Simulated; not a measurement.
# Magnetic state of EuAs3 from several starts

Aim: find out whether EuAs3 carries moments, and which collinear order costs least.

Method: PBEsol with U = 6 eV on Eu f; plane-wave spin-polarised DFT, collinear, default PAW files, self-consistent single point.

This is a report of a sequence of runs, with most program output left out.

### Step 1. Set-up

It takes space group C2/m (No. 12, monoclinic). The conventional cell has a = 9.393 Å, b = 7.640 Å, c = 5.763 Å, α = 90.00°, β = 112.11°, γ = 90.00°. Nearest to Eu lie 10 As at 3.07 to 3.51 Å. As has 4 As at 2.47 to 3.28 Å and 2 Eu at 3.18 to 3.51 Å nearest. As has 4 As at 2.47 to 3.48 Å and 4 Eu at 3.07 to 3.44 Å nearest. Farther neighbours are not listed.

### Step 2. Start 1: ferro ++

The first start has every moment pointing the same way.

The input, input.yaml:

```yaml
crystal:
  lattice:
    - [4.696547138, -3.8199438, 0.0]
    - [4.696547138, 3.8199438, 0.0]
    - [-2.1688844478, 0.0, 5.3389780842]
  atoms:
    - { symbol: Eu, position: [0.83491374, 0.83491374, 0.66853574], spin: 7.0 }
    - { symbol: Eu, position: [0.16508626, 0.16508626, 0.33146426], spin: 7.0 }
    - { symbol: As, position: [0.50797848, 0.50797848, 0.2203646] }
    - { symbol: As, position: [0.49202152, 0.49202152, 0.7796354] }
    - { symbol: As, position: [0.63434257, 0.08973435, 0.1987683] }
    - { symbol: As, position: [0.08973435, 0.63434257, 0.1987683] }
    - { symbol: As, position: [0.36565743, 0.91026565, 0.8012317] }
    - { symbol: As, position: [0.91026565, 0.36565743, 0.8012317] }
magnetization:
  spin_polarized: true
kpoints:
  mp_grid: { grid: [6, 6, 6] }
hamiltonian:
  xc: pbesol
  hubbard:
    sites: [{ species: Eu, l: f, u_eff: 6.0 }]
    projectors: ortho-atomic
scf:
  occupations: { method: fermi_dirac, width: 0.05 }
  lower_state_search: "off"
checkpoint:
  write: ground.run
  compress: false
  write_wavefunctions: false
  write_every: 100000
```

Run with:

```sh
$ dft run input.yaml --threads 4 --pin off --max-ram 8192MiB --backend cpu --events-out ev --progress --plain --runs-dir out
```

Elapsed: 36 s, on 4 threads of Intel Xeon at 2.60GHz (Ice Lake), shared host; peak memory 2 GiB; 2.2 min of CPU time.

Site moment by atom:

```
atom  site moment (μB)
 Eu1              6.88
 Eu2              6.88
 As3             -0.01
 As4             -0.01
 As5             -0.02
 As6             -0.02
 As7             -0.02
 As8             -0.02
```

The run ends ferromagnetic, with moments up to 6.88 μB.

### Step 3. Run 2 (antiferro +−)

Opposed moments come next; the k mesh has the same density, so that energies compare.

Changes to input.yaml since step 2:

```diff
@@ -7,3 +7,3 @@
     - { symbol: Eu, position: [0.83491374, 0.83491374, 0.66853574], spin: 7.0 }
-    - { symbol: Eu, position: [0.16508626, 0.16508626, 0.33146426], spin: 7.0 }
+    - { symbol: Eu, position: [0.16508626, 0.16508626, 0.33146426], spin: -7.0 }
     - { symbol: As, position: [0.50797848, 0.50797848, 0.2203646] }
```

Elapsed: 54 s, on 4 threads; peak memory 2 GiB.

Site moment by atom:

```
atom  site moment (μB)
 Eu1              6.89
 Eu2             -6.89
 As3              0.00
 As4              0.00
 As5              0.01
 As6              0.01
 As7             -0.01
 As8             -0.01
```

The run ends antiferromagnetic, with moments up to 6.89 μB, 0.195 meV an atom above the first run in free energy.

### Step 4. Run 3 (antiferro q=(0,0,1/2) +−+−)

Wavevectors q are in fractions of the reciprocal vectors of the first cell as typed.

This order needs a doubled cell of 16 atoms.

The input, input.yaml:

```yaml
crystal:
  lattice:
    - [4.696547138, -3.8199438, 0.0]
    - [4.696547138, 3.8199438, 0.0]
    - [-4.3377688956, 0.0, 10.6779561684]
  atoms:
    - { symbol: Eu, position: [0.83491374, 0.83491374, 0.33426787], spin: 7.0 }
    - { symbol: Eu, position: [0.83491374, 0.83491374, 0.83426787], spin: -7.0 }
    - { symbol: Eu, position: [0.16508626, 0.16508626, 0.16573213], spin: 7.0 }
    - { symbol: Eu, position: [0.16508626, 0.16508626, 0.66573213], spin: -7.0 }
    - { symbol: As, position: [0.50797848, 0.50797848, 0.1101823] }
    - { symbol: As, position: [0.50797848, 0.50797848, 0.6101823] }
    - { symbol: As, position: [0.49202152, 0.49202152, 0.3898177] }
    - { symbol: As, position: [0.49202152, 0.49202152, 0.8898177] }
    - { symbol: As, position: [0.63434257, 0.08973435, 0.09938415] }
    - { symbol: As, position: [0.63434257, 0.08973435, 0.59938415] }
    - { symbol: As, position: [0.08973435, 0.63434257, 0.09938415] }
    - { symbol: As, position: [0.08973435, 0.63434257, 0.59938415] }
    - { symbol: As, position: [0.36565743, 0.91026565, 0.40061585] }
    - { symbol: As, position: [0.36565743, 0.91026565, 0.90061585] }
    - { symbol: As, position: [0.91026565, 0.36565743, 0.40061585] }
    - { symbol: As, position: [0.91026565, 0.36565743, 0.90061585] }
magnetization:
  spin_polarized: true
kpoints:
  mp_grid: { grid: [6, 6, 3] }
hamiltonian:
  xc: pbesol
  hubbard:
    sites: [{ species: Eu, l: f, u_eff: 6.0 }]
    projectors: ortho-atomic
scf:
  occupations: { method: fermi_dirac, width: 0.05 }
  lower_state_search: "off"
checkpoint:
  write: ground.run
  compress: false
  write_wavefunctions: false
  write_every: 100000
```

Elapsed: 37 s, on 4 threads; peak memory 4 GiB.

Site moment by atom:

```
atom  site moment (μB)
 Eu1              6.89
 Eu2             -6.89
 Eu3              6.89
 Eu4             -6.89
 As5             -0.01
 As6              0.01
 As7             -0.01
 As8              0.01
 As9             -0.01
As10              0.01
As11             -0.01
As12              0.01
As13             -0.01
As14              0.01
As15             -0.01
As16              0.01
```

The run ends antiferromagnetic, with moments up to 6.89 μB.

### Step 5. Order 4, typed as antiferro q=(0,1/2,0) +−−+

A self-consistent run from these starting moments shows which magnetic state they lead to.

This order needs a doubled cell of 16 atoms.

This run holds the same structure in another cell (b 6.054 → 12.108 Å, c 11.525 → 5.763 Å).

The input, input.yaml:

```yaml
crystal:
  lattice:
    - [4.696547138, -3.8199438, 0.0]
    - [9.393094276, 7.6398876, 0.0]
    - [-2.1688844478, 0.0, 5.3389780842]
  atoms:
    - { symbol: Eu, position: [0.83491374, 0.41745687, 0.66853574], spin: 7.0 }
    - { symbol: Eu, position: [0.83491374, 0.91745687, 0.66853574], spin: -7.0 }
    - { symbol: Eu, position: [0.16508626, 0.08254313, 0.33146426], spin: -7.0 }
    - { symbol: Eu, position: [0.16508626, 0.58254313, 0.33146426], spin: 7.0 }
    - { symbol: As, position: [0.50797848, 0.25398924, 0.2203646] }
    - { symbol: As, position: [0.50797848, 0.75398924, 0.2203646] }
    - { symbol: As, position: [0.49202152, 0.24601076, 0.7796354] }
    - { symbol: As, position: [0.49202152, 0.74601076, 0.7796354] }
    - { symbol: As, position: [0.63434257, 0.044867175, 0.1987683] }
    - { symbol: As, position: [0.63434257, 0.544867175, 0.1987683] }
    - { symbol: As, position: [0.08973435, 0.317171285, 0.1987683] }
    - { symbol: As, position: [0.08973435, 0.817171285, 0.1987683] }
    - { symbol: As, position: [0.36565743, 0.455132825, 0.8012317] }
    - { symbol: As, position: [0.36565743, 0.955132825, 0.8012317] }
    - { symbol: As, position: [0.91026565, 0.182828715, 0.8012317] }
    - { symbol: As, position: [0.91026565, 0.682828715, 0.8012317] }
magnetization:
  spin_polarized: true
kpoints:
  mp_grid: { grid: [6, 3, 6] }
hamiltonian:
  xc: pbesol
  hubbard:
    sites: [{ species: Eu, l: f, u_eff: 6.0 }]
    projectors: ortho-atomic
scf:
  occupations: { method: fermi_dirac, width: 0.05 }
  lower_state_search: "off"
checkpoint:
  write: ground.run
  compress: false
  write_wavefunctions: false
  write_every: 100000
```

The job ended after 2.3 min (4 threads; peak memory 5.9 GiB).

The run ends antiferromagnetic, with moments up to 6.89 μB, 0.454 meV an atom below the first run in free energy.

### Step 6. Start 5: antiferro q=(1/2,1/2,0) +−−+

The cell is doubled to 16 atoms to hold this order.

This run holds the same structure in another cell (a 6.054 → 12.108 Å, b 12.108 → 9.393 Å, α 107.0 → 112.1°, γ 78.2 → 39.1°).

input.yaml, the sections that differ from step 5:

```yaml
crystal:
  lattice:
    - [9.393094276, -7.6398876, 0.0]
    - [9.393094276, 0.0, 0.0]
    - [-2.1688844478, 0.0, 5.3389780842]
  atoms:
    - { symbol: Eu, position: [0.0, 0.83491374, 0.66853574], spin: 7.0 }
    - { symbol: Eu, position: [0.5, 0.83491374, 0.66853574], spin: -7.0 }
    - { symbol: Eu, position: [0.0, 0.16508626, 0.33146426], spin: -7.0 }
    - { symbol: Eu, position: [0.5, 0.16508626, 0.33146426], spin: 7.0 }
    - { symbol: As, position: [0.0, 0.50797848, 0.2203646] }
    - { symbol: As, position: [0.5, 0.50797848, 0.2203646] }
    - { symbol: As, position: [0.0, 0.49202152, 0.7796354] }
    - { symbol: As, position: [0.5, 0.49202152, 0.7796354] }
    - { symbol: As, position: [0.27230411, 0.08973435, 0.1987683] }
    - { symbol: As, position: [0.77230411, 0.08973435, 0.1987683] }
    - { symbol: As, position: [0.72769589, 0.63434257, 0.1987683] }
    - { symbol: As, position: [0.22769589, 0.63434257, 0.1987683] }
    - { symbol: As, position: [0.72769589, 0.91026565, 0.8012317] }
    - { symbol: As, position: [0.22769589, 0.91026565, 0.8012317] }
    - { symbol: As, position: [0.27230411, 0.36565743, 0.8012317] }
    - { symbol: As, position: [0.77230411, 0.36565743, 0.8012317] }
kpoints:
  mp_grid: { grid: [3, 6, 6] }
# magnetization, hamiltonian, scf, checkpoint: as in step 5
```

The job ended after 97 s (4 threads; peak memory 4.7 GiB).

The run ends antiferromagnetic, with moments up to 6.89 μB, 0.235 meV an atom below the first run in free energy.

### Step 7. Order 6, typed as antiferro q=(1/2,1/2,0) +−+−

The cell is doubled to 16 atoms to hold this order.

Changes to input.yaml since step 6:

```diff
@@ -8,4 +8,4 @@
     - { symbol: Eu, position: [0.5, 0.83491374, 0.66853574], spin: -7.0 }
-    - { symbol: Eu, position: [0.0, 0.16508626, 0.33146426], spin: -7.0 }
-    - { symbol: Eu, position: [0.5, 0.16508626, 0.33146426], spin: 7.0 }
+    - { symbol: Eu, position: [0.0, 0.16508626, 0.33146426], spin: 7.0 }
+    - { symbol: Eu, position: [0.5, 0.16508626, 0.33146426], spin: -7.0 }
     - { symbol: As, position: [0.0, 0.50797848, 0.2203646] }
```

Run time: 96 s. Hardware: 4 threads; peak memory 4.7 GiB.

The run ends antiferromagnetic, with moments up to 6.89 μB, 0.881 meV an atom below the first run in free energy.

### Step 8. The states side by side

Lowest of the starts tried; no proof of the ground state. Ranking, by row:

```
                 typed order        final state  order kept  energy over the lowest (meV an atom)  energy (meV a magnetic atom)  largest moment (μB)  net moment (μB a cell)  atoms
antiferro q=(1/2,1/2,0) +-+-  antiferromagnetic         yes                                     0                             0                6.893                       0     16
  antiferro q=(0,1/2,0) +--+  antiferromagnetic         yes                                 0.427                         1.707                6.888                       0     16
antiferro q=(1/2,1/2,0) +--+  antiferromagnetic         yes                                 0.647                         2.586                6.886                       0     16
  antiferro q=(0,0,1/2) +-+-  antiferromagnetic         yes                                 0.859                         3.435                6.886                       0     16
                    ferro ++      ferromagnetic         yes                                 0.881                         3.525                6.882                      14      8
                antiferro +-  antiferromagnetic         yes                                 1.076                         4.305                6.886                       0      8
```

### Step 9. What came out

* lowest state found: antiferromagnetic (typed antiferro q=(1/2,1/2,0) +−+−)
* largest site moment in that state: 6.89 μB
* net moment a cell in that state: 0 μB
* next state: antiferromagnetic, 1.71 meV a magnetic atom higher

Of the runs that finished, the antiferromagnetic state from the start «antiferro q=(1/2,1/2,0) +−+−» lies lowest, with moments up to 6.89 μB, 1.7 meV a magnetic atom below the next, another antiferromagnetic state. The two lowest states lie so close that the mesh, the functional or spin–orbit coupling could swap them. The moments on Eu change by no more than 1 % between the orders, so they keep their size.

What this leaves open: Only free energies at a smearing of 0.05 eV are compared; with states at the Fermi level the differences shift at zero width. Only 6 distinct collinear end states were compared; further patterns, canted and longer-period orders are not in the ranking. The cell is a computed entry of a database, at its computed volume; whether it is the phase that this substance takes at low temperature was not checked, so the results belong to this structure alone. The program's own search for lower states was off in the run that this rests on. The 4f shell is half filled, so it carries no orbital moment to first order.

[Logs and program files are shortened in this print: banners, set-up blocks, solver, clock and traceback lines can be left out without a mark of their own.]

[Logs are printed without paths, hosts, clocks, repeated set-up lines and the standing remarks that a program may print on its own settings, such as how far it seeks lower states.]

[Hosts, paths, dates, database ids (printed as entryN), source tags and the programs' standing remarks are cut or masked in the printed files.]

[Where a cell is said to come from a database of computed structures, the database is the Materials Project.]
